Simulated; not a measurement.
**Magnetic state of Cu3Au (Auricupride) from several starts**

Wanted: the moments of Cu3Au (Auricupride) and the energy of each order that was tried.

Program: an electronic-structure code. Level of theory: PBEsol; plane-wave spin-polarised DFT, collinear, default PAW files, self-consistent single point. Results are calculated unless marked as measured.

**1. The structure**

It takes space group Pm-3m (No. 221, cubic). Conventional cell: a = 3.740 Å, b = 3.740 Å, c = 3.740 Å, α = 90.00°, β = 90.00°, γ = 90.00°. Cu has 4 Au at 2.64 Å and 8 Cu at 2.64 Å nearest. Nearest to Au lie 12 Cu at 2.64 Å. Farther neighbours are not listed.

**2. Order 1, typed as ferro +++**

The first start has every moment pointing the same way.

Contents of input.yaml:

```yaml
crystal:
  lattice:
    - [3.74, 0.0, 0.0]
    - [0.0, 3.74, 0.0]
    - [0.0, 0.0, 3.74]
  atoms:
    - { symbol: Cu, position: [0.0, 0.5, 0.5], spin: 0.5 }
    - { symbol: Cu, position: [0.5, 0.0, 0.5], spin: 0.5 }
    - { symbol: Cu, position: [0.5, 0.5, 0.0], spin: 0.5 }
    - { symbol: Au, position: [0.0, 0.0, 0.0] }
magnetization:
  spin_polarized: true
kpoints:
  mp_grid: { grid: [10, 10, 10] }
hamiltonian:
  xc: pbesol
scf:
  occupations: { method: fermi_dirac, width: 0.1 }
  lower_state_search: "off"
checkpoint:
  write: ground.run
  compress: false
  write_wavefunctions: false
  write_every: 100000
```

The run is started by

```console
$ dft run input.yaml --threads 4 --pin off --max-ram 8192MiB --backend cpu --events-out ev --progress --plain --runs-dir out
```

Numbers of over 12 decimals in the logs are rounded to 6 here.

The log of the run:

```text
Engine: dft, x86_64-unknown-linux-gnu
Pseudopotentials: kind: paw
Pseudopotential: Cu, paw, valence charge 19, recommended cutoff 420 eV (normal), Cu.paw
Pseudopotential: Au, paw, valence charge 19, recommended cutoff 420 eV (normal), Au.paw
Functional definition: PBEsol
  exchange = pbesol_x
  correlation = pbesol_c
Crystal: 4 atoms, lattice volume = 52.314 Å³
Basis set: ecut = 420 eV, 1021 PW (Γ)
Bands: 47, of which v1, the nominal top of the filled ones, is band 38 counted from 1 (37 counted from 0)
Symmetry: 48 space group operations
Space group: Pm-3m (ITA 221), of the structure as read, at distance tolerance 3.7e-5 Å
Magnetic group: BNS 221.92 (UNI 1594), of the structure as read, at distance tolerance 3.7e-5 Å
k-points: 56 of 1000
Non-local potential: Cu, projectors of the file, l = 0: 3, l = 1: 2, l = 2: 3, l = 3: 1
Non-local potential: Au, projectors of the file, l = 0: 3, l = 1: 2, l = 2: 2, l = 3: 1
PAW form: soft (Blöchl's): semilocal exchange-correlation on the pseudo side does not see the compensation charge
PAW frozen core: Cu, regenerated for the run's functional, and the local potential with it (the file was generated under x = pbe(κ = 0.804, μ = 0.219515), c = pbe(β = 0.066725))
PAW frozen core: Au, regenerated for the run's functional, and the local potential with it (the file was generated under x = pbe(κ = 0.804, μ = 0.219515), c = pbe(β = 0.066725))
PAW one-centre angular grid: Cu, 590 points (default); XC on 64 Gauss nodes
PAW one-centre angular grid: Au, 590 points (default); XC on 64 Gauss nodes
Initial density: superposition of atomic densities (chi_scale 0.1, normalization cell, long waves kept (reshape's long-wave potential 0.00 eV rms))
Starting moments: Σ|m| = 1.5 μB on 3 of 4 sites
Initial wavefunctions: pseudopotential atomic-orbital guess
Functional: x = pbesol(κ = 0.804, μ = 0.123457), c = pbesol(β = 0.046)
SCF iter   1: F=—  HF=-32777.600818 eV  |F-HF|=—  |Δ(HF+E_count)|=         —  Δρ=1.04e-1 (↑1.04e-1 ↓8.95e-2)  dr2=2.20e1  dr2_m=1.30e0  M=0.078 μB ∫|m|=0.208 μB  β_m=0.30  ethr=3.10e-3  ⟨swp⟩=5.2  Hψ=16695  notcnv=0  defer=94
preconditioner: auto → Kerker (q_TF=auto, 2.904 Å⁻¹)  [metal: Δε(μ)=0.012 eV  Ē_g=10.909 eV  σ=0.100 eV  W_gap=0.03  n_scr=18 (ndim 8)  ℏωp=34.1 eV  f_vac=0.000  D(μ)=0.94/eV (n_scr^D=6)]
spin=Collinear: Kerker preconditioning applied to the charge; magnetization (m = ρ↑ − ρ↓) channel mixes plain (no charge-response kernel on spin).
SCF iter   2: F=—  HF=-32774.703805 eV  |F-HF|=—  |Δ(HF+E_count)|=    2.90e0  Δρ=6.69e-2 (↑6.69e-2 ↓4.61e-2)  dr2=5.86e0  dr2_m=6.78e-1  M=0.067 μB ∫|m|=0.177 μB  β_m=0.30  ethr=3.10e-3  ⟨swp⟩=2.1  Hψ=9722  notcnv=0  defer=259
SCF iter   3: F=—  HF=-32773.622447 eV  |F-HF|=—  |Δ(HF+E_count)|=    1.08e0  Δρ=3.53e-2 (↑3.53e-2 ↓2.49e-2)  dr2=4.09e-1  dr2_m=3.56e-1  M=0.068 μB ∫|m|=0.142 μB  β_m=0.30  ethr=3.10e-3  ⟨swp⟩=2.3  Hψ=8880  notcnv=0  defer=264
SCF iter   4: F=—  HF=-32773.601280 eV  |F-HF|=—  |Δ(HF+E_count)|=   2.12e-2  Δρ=2.77e-2 (↑2.77e-2 ↓1.66e-2)  dr2=1.88e-1  dr2_m=1.93e-1  M=0.056 μB ∫|m|=0.115 μB  β_m=0.30  ethr=5.38e-4  ⟨swp⟩=2.0  Hψ=10389  notcnv=0  defer=266
SCF iter   5: F=—  HF=-32773.563033 eV  |F-HF|=—  |Δ(HF+E_count)|=   3.82e-2  Δρ=1.97e-2 (↑1.25e-2 ↓1.97e-2)  dr2=7.36e-2  dr2_m=1.09e-1  M=0.041 μB ∫|m|=0.087 μB  β_m=0.30  ethr=2.47e-4  ⟨swp⟩=2.0  Hψ=10099  notcnv=0  defer=265
SCF iter   6: F=—  HF=-32773.580975 eV  |F-HF|=—  |Δ(HF+E_count)|=   1.79e-2  Δρ=1.38e-2 (↑9.37e-3 ↓1.38e-2)  dr2=1.00e-2  dr2_m=6.21e-2  M=0.028 μB ∫|m|=0.067 μB  β_m=0.30  ethr=9.68e-5  ⟨swp⟩=2.0  Hψ=8770  notcnv=0  defer=265
SCF iter   7: F=—  HF=-32773.595448 eV  |F-HF|=—  |Δ(HF+E_count)|=   1.45e-2  Δρ=1.05e-2 (↑6.94e-3 ↓1.05e-2)  dr2=1.59e-2  dr2_m=3.54e-2  M=0.020 μB ∫|m|=0.051 μB  β_m=0.30  ethr=1.32e-5  ⟨swp⟩=2.0  Hψ=10399  notcnv=0  defer=265
Mixer restart at iter 7: flushing history
spin-set hold released at iteration 7 (site moments contracting): the magnetisation degrees of freedom join the quasi-Newton model from the next iteration; the mixer history was flushed
SCF iter   8: F=—  HF=-32773.594968 eV  |F-HF|=—  |Δ(HF+E_count)|=   4.79e-4  Δρ=6.88e-3 (↑6.14e-3 ↓6.88e-3)  dr2=4.46e-3  dr2_m=1.99e-2  M=0.015 μB ∫|m|=0.040 μB  β_m=0.65  ethr=1.32e-5  ⟨swp⟩=1.1  Hψ=5357  notcnv=0  defer=265
SCF iter   9: F=—  HF=-32773.600198 eV  |F-HF|=—  |Δ(HF+E_count)|=   5.23e-3  Δρ=3.89e-3 (↑2.10e-3 ↓3.89e-3)  dr2=1.10e-2  dr2_m=3.95e-4  M=0.001 μB ∫|m|=0.008 μB  β_m=0.51  ethr=5.86e-6  ⟨swp⟩=2.0  Hψ=9793  notcnv=0  defer=265
SCF iter  10: F=—  HF=-32773.596593 eV  |F-HF|=—  |Δ(HF+E_count)|=   3.61e-3  Δρ=1.16e-3 (↑1.16e-3 ↓7.33e-4)  dr2=1.15e-3  dr2_m=2.42e-5  M=-0.000 μB ∫|m|=0.004 μB  β_m=0.65  ethr=5.86e-6  ⟨swp⟩=2.0  Hψ=9466  notcnv=0  defer=265
SCF iter  11: F=—  HF=-32773.596446 eV  |F-HF|=—  |Δ(HF+E_count)|=   1.46e-4  Δρ=2.31e-4 (↑2.31e-4 ↓1.66e-4)  dr2=7.08e-5  dr2_m=7.64e-7  M=-0.000 μB ∫|m|=0.001 μB  β_m=0.72  ethr=1.52e-6  ⟨swp⟩=1.7  Hψ=5921  notcnv=0  defer=265
SCF iter  12: F=—  HF=-32773.596425 eV  |F-HF|=—  |Δ(HF+E_count)|=   2.11e-5  Δρ=8.01e-5 (↑7.35e-5 ↓8.01e-5)  dr2=1.19e-5  dr2_m=3.55e-8  M=-0.000 μB ∫|m|=0.000 μB  β_m=0.86  ethr=9.32e-8  ⟨swp⟩=2.0  Hψ=6507  notcnv=0  defer=265
SCF iter  13: F=—  HF=-32773.596426 eV  |F-HF|=—  |Δ(HF+E_count)|=   9.80e-7  Δρ=2.12e-5 (↑1.94e-5 ↓2.12e-5)  dr2=1.80e-6  dr2_m=1.17e-8  M=-0.000 μB ∫|m|=0.000 μB  β_m=0.93  ethr=1.56e-8  ⟨swp⟩=2.3  Hψ=7254  notcnv=0  defer=265
SCF iter  14: F=—  HF=-32773.596426 eV  |F-HF|=—  |Δ(HF+E_count)|=   6.70e-7  Δρ=5.89e-6 (↑4.73e-6 ↓5.89e-6)  dr2=1.14e-7  dr2_m=7.51e-10  M=-0.000 μB ∫|m|=0.000 μB  β_m=0.97  ethr=2.37e-9  ⟨swp⟩=2.1  Hψ=7005  notcnv=0  defer=265
iter 15 did not close the SCF: its close was put off for a magnetic moment that had not settled (scf_convergence_deferred on its scf_iter line)
SCF iter  15: F=-32773.596426 eV  HF=-32773.596426 eV  |F-HF|=1.97e-9  |Δ(HF+E_count)|=   4.88e-8  Δρ=1.27e-6 (↑1.27e-6 ↓1.23e-6)  dr2=3.03e-9  dr2_m=1.41e-10  M=0.000 μB ∫|m|=0.000 μB  β_m=0.98  ethr=1.32e-10  ⟨swp⟩=2.1  Hψ=10068  notcnv=0
SCF iter  16: F=-32773.596426 eV  HF=-32773.596426 eV  |F-HF|=1.02e-10  |Δ(HF+E_count)|=  5.24e-10  Δρ=3.91e-7 (↑3.91e-7 ↓3.87e-7)  dr2=1.56e-10  dr2_m=3.15e-11  M=0.000 μB ∫|m|=0.000 μB  ethr=3.99e-12  ⟨swp⟩=1.0  Hψ=14710  notcnv=0
WARN: the starting moments were not kept: the SCF closed with an absolute magnetisation of 5.7e-6 μB, where they sum to 1.5 μB in size (3 sites). That is at most 0.1 of that sum. Measured as dr2_m measures the in/out step, that magnetisation stands 7.8e-12 eV from none, at or under the dr2_threshold of 1.0e-7 eV: it is no larger than a step whose dr2_m would equal this threshold. The system may hold no moment; this S [...]
SCF 1 converged in 16 iterations: F = -32773.596426 eV  dr2 = 1.56e-10
  greatest PAW one-centre occupation: 1.001 electrons in one spin orbital (limit 2), on the Au atom at site 3 (counted from 0), in its partial waves of l = 0
SCF converged after 16 iterations
Magnetization: 0.0000 μB (38.0000 up, 38.0000 down)
Absolute magnetization: 0.0000 μB (∫|ρ↑−ρ↓|, with the PAW one-centre terms)
Spin contamination: 0.0000 ħ² per cell (⟨S²⟩ above its minimum at these occupations)
Per-site moments (μB) at R_I (Å): [(-2.5685075269888593e-7, 1.090889), (-2.568507525605324e-7, 1.090889), (-2.5685075286182077e-7, 1.090889), (-1.7191719930631107e-7, 1.090889)]
Free energy (F): -32773.596426 eV
Harris-Foulkes:  -32773.596426 eV  (|F-HF|=1.02e-10)
Internal energy: -32773.558377 eV  (E = F + TS)
E sigma→0 (E₀):  -32773.577401 eV
Entropy (-TS):   -0.038048 eV (-9.512 meV/atom)
Fermi energy:    18.019267 eV
--- Per-component energies (eV) ---
  E_band       = -1262.979989
  E_kinetic    = 1504.685613
  E_local      = -14014.225537  (includes V_loc(G=0)·N_el)
  E_nonlocal   = 1258.068542
  E_hartree    = 6165.900432
  E_xc         = -493.510921
  E_vxc        = -620.597713  (∫ρ·V_xc dr)
  E_paw        = -14450.294105  (= ΣΔE_a)
  E_vpaw       = -1722.713971  (= ΣTr[D̂ρ^β])
  E_aug_tail   = 0.001933  (compensation charges beyond the density's cutoff)
  E_ewald      = -12745.112420
  E_core_change = 0.928086  (= ΣΔE_core)
  E_smearing   = -0.038048  (= −TS)
  E_closure    = 0.000000  (closes the sum)
  Σ components = -32773.596426   (vs F -32773.596426, Δ=0.00e0)
```

Wall time 1.8 s (4 threads of AMD EPYC 9R45, shared host); peak memory 0.53 GiB.

The site moment vanishes on all atoms.

The run ends non-magnetic by the rule used here (no moment over 0.15 μB; the largest is 0.000).

**3. Run 2 (ferri ++−)**

Opposed moments come next; the k mesh has the same density, so that energies compare.

input.yaml: that of step 2 with these lines changed.

```diff
@@ -8,3 +8,3 @@
     - { symbol: Cu, position: [0.5, 0.0, 0.5], spin: 0.5 }
-    - { symbol: Cu, position: [0.5, 0.5, 0.0], spin: 0.5 }
+    - { symbol: Cu, position: [0.5, 0.5, 0.0], spin: -0.5 }
     - { symbol: Au, position: [0.0, 0.0, 0.0] }
```

The log of the run:

```text
[...]
Crystal: 4 atoms, lattice volume = 52.314 Å³
Basis set: ecut = 420 eV, 1021 PW (Γ)
Bands: 47, of which v1, the nominal top of the filled ones, is band 38 counted from 1 (37 counted from 0)
Symmetry: 16 space group operations
[...]
k-points: 126 of 1000
[...]
Starting moments: Σ|m| = 1.5 μB on 3 of 4 sites
[...]
SCF iter   1: F=—  HF=-32777.608372 eV  |F-HF|=—  |Δ(HF+E_count)|=         —  Δρ=9.83e-2 (↑9.83e-2 ↓9.35e-2)  dr2=2.20e1  dr2_m=1.22e0  M=0.026 μB ∫|m|=0.211 μB  β_m=0.30  ethr=3.10e-3  ⟨swp⟩=5.1  Hψ=37469  notcnv=0  defer=207
[...]
SCF iter  17: F=-32773.596426 eV  HF=-32773.596426 eV  |F-HF|=4.15e-10  |Δ(HF+E_count)|=   2.98e-9  Δρ=5.70e-7 (↑5.41e-7 ↓5.70e-7)  dr2=5.24e-10  dr2_m=1.94e-11  M=0.000 μB ∫|m|=0.000 μB  ethr=1.56e-11  ⟨swp⟩=2.0  Hψ=30136  notcnv=0
[...]
SCF 1 converged in 17 iterations: F = -32773.596426 eV  dr2 = 5.24e-10
[...]
SCF converged after 17 iterations
Magnetization: 0.0000 μB (38.0000 up, 38.0000 down)
Absolute magnetization: 0.0000 μB (∫|ρ↑−ρ↓|, with the PAW one-centre terms)
[...]
Per-site moments (μB) at R_I (Å): [(-1.6851909228556855e-7, 1.090889), (-1.6851909278725692e-7, 1.090889), (2.4901550082369303e-7, 1.090889), (-7.247113816643157e-8, 1.090889)]
Free energy (F): -32773.596426 eV
[...]
Internal energy: -32773.558377 eV  (E = F + TS)
E sigma→0 (E₀):  -32773.577401 eV
Entropy (-TS):   -0.038048 eV (-9.512 meV/atom)
Fermi energy:    18.019261 eV
[...]
```

Elapsed: 4.2 s, on 4 threads; peak memory 0.73 GiB.

The site moment vanishes on all atoms.

The run ends non-magnetic by the rule used here (no moment over 0.15 μB; the largest is 0.000).

**4. Order 3, typed as antiferro q=(0,1/2,1/2) +−+−+−**

Wavevectors q are in fractions of the reciprocal vectors of the first cell as typed.

The cell is doubled to 8 atoms to hold this order.

input.yaml, the sections that differ from step 3:

```yaml
crystal:
  lattice:
    - [3.74, 0.0, 0.0]
    - [0.0, 7.48, 0.0]
    - [0.0, 3.74, 3.74]
  atoms:
    - { symbol: Cu, position: [0.0, 0.0, 0.5], spin: 0.5 }
    - { symbol: Cu, position: [0.0, 0.5, 0.5], spin: -0.5 }
    - { symbol: Cu, position: [0.5, 0.75, 0.5], spin: 0.5 }
    - { symbol: Cu, position: [0.5, 0.25, 0.5], spin: -0.5 }
    - { symbol: Cu, position: [0.5, 0.25, 0.0], spin: 0.5 }
    - { symbol: Cu, position: [0.5, 0.75, 0.0], spin: -0.5 }
    - { symbol: Au, position: [0.0, 0.0, 0.0] }
    - { symbol: Au, position: [0.0, 0.5, 0.0] }
kpoints:
  mp_grid: { grid: [10, 5, 10] }
# magnetization, hamiltonian, scf, checkpoint: as in step 3
```

The log of the run:

```text
[...]
Crystal: 8 atoms, lattice volume = 104.627 Å³
Basis set: ecut = 420 eV, 2045 PW (Γ)
Bands: 93, of which v1, the nominal top of the filled ones, is band 76 counted from 1 (75 counted from 0)
Symmetry: 4 space group operations
[...]
k-points: 108 of 500 (time reversal used)
[...]
Starting moments: Σ|m| = 3 μB on 6 of 8 sites
[...]
Free energy (F): -65547.192858 eV
[...]
Internal energy: -65547.116761 eV  (E = F + TS)
E sigma→0 (E₀):  -65547.154809 eV
Entropy (-TS):   -0.076097 eV (-9.512 meV/atom)
Fermi energy:    18.019261 eV
[...]
[key lines of the parts left out:]
SCF converged after 17 iterations
Magnetization: 0.0000 μB (76.0000 up, 76.0000 down)
```

The job ended after 13 s (4 threads; peak memory 1.4 GiB).

The site moment vanishes on all atoms.

The run ends non-magnetic by the rule used here (no moment over 0.15 μB; the largest is 0.000).

**5. Run 4 (antiferro q=(1/2,1/2,1/2) +−+−+−)**

A self-consistent run from these starting moments shows which magnetic state they lead to.

The cell is doubled to 8 atoms to hold this order.

This run holds the same structure in another cell (a 3.740 → 7.480 Å, b 7.480 → 5.289 Å, α 45.0 → 60.0°, β 90.0 → 45.0°, γ 90.0 → 45.0°).

input.yaml, the sections that differ from step 4:

```yaml
crystal:
  lattice:
    - [7.48, 0.0, 0.0]
    - [3.74, 3.74, 0.0]
    - [3.74, 0.0, 3.74]
  atoms:
    - { symbol: Cu, position: [0.5, 0.5, 0.5], spin: 0.5 }
    - { symbol: Cu, position: [0.0, 0.5, 0.5], spin: -0.5 }
    - { symbol: Cu, position: [0.0, 0.0, 0.5], spin: 0.5 }
    - { symbol: Cu, position: [0.5, 0.0, 0.5], spin: -0.5 }
    - { symbol: Cu, position: [0.0, 0.5, 0.0], spin: 0.5 }
    - { symbol: Cu, position: [0.5, 0.5, 0.0], spin: -0.5 }
    - { symbol: Au, position: [0.0, 0.0, 0.0] }
    - { symbol: Au, position: [0.5, 0.0, 0.0] }
kpoints:
  mp_grid: { grid: [5, 10, 10] }
# magnetization, hamiltonian, scf, checkpoint: as in step 4
```

The log of the run:

```text
[...]
Crystal: 8 atoms, lattice volume = 104.627 Å³
Basis set: ecut = 420 eV, 2085 PW (Γ)
Bands: 93, of which v1, the nominal top of the filled ones, is band 76 counted from 1 (75 counted from 0)
Symmetry: 12 space group operations
[...]
k-points: 58 of 500
[...]
Starting moments: Σ|m| = 3 μB on 6 of 8 sites
[...]
Free energy (F): -65547.192864 eV
[...]
Internal energy: -65547.116767 eV  (E = F + TS)
E sigma→0 (E₀):  -65547.154815 eV
Entropy (-TS):   -0.076097 eV (-9.512 meV/atom)
Fermi energy:    18.019263 eV
[...]
[key lines of the parts left out:]
SCF converged after 16 iterations
Magnetization: 0.0000 μB (76.0000 up, 76.0000 down)
```

Elapsed: 4.2 s, on 4 threads; peak memory 1 GiB.

The run ends non-magnetic by the rule used here (no moment over 0.15 μB; the largest is 0.000).

**6. Outcome**

| Item | Value |
| --- | --- |
| lowest state found | non-magnetic |
| starts that kept a moment | 0 of 4 |

What this shows: None of the 4 starts keeps a moment, so these runs find no magnetism at this level; orders in larger cells may still exist. The runs' energies spread over 0.0015 meV an atom.

What this leaves open: Only free energies at a smearing of 0.1 eV are compared; with states at the Fermi level the differences shift at zero width. Only 1 distinct collinear end states were compared; further patterns, canted and longer-period orders are not in the ranking. The cell is a database entry; whether it is the phase that this substance takes at low temperature was not checked, so the results belong to this structure alone. The program's own search for lower states was off in the run that this rests on.

[Logs and program files are shortened in this print: banners, set-up blocks, solver, clock and traceback lines can be left out without a mark of their own.]

[Logs are printed without paths, hosts, clocks, repeated set-up lines and the standing remarks that a program may print on its own settings, such as how far it seeks lower states.]

[Hosts, paths, dates, database ids (printed as entryN), source tags and the programs' standing remarks are cut or masked in the printed files.]

[Where a cell is said to come from a database of computed structures, the database is the Materials Project.]
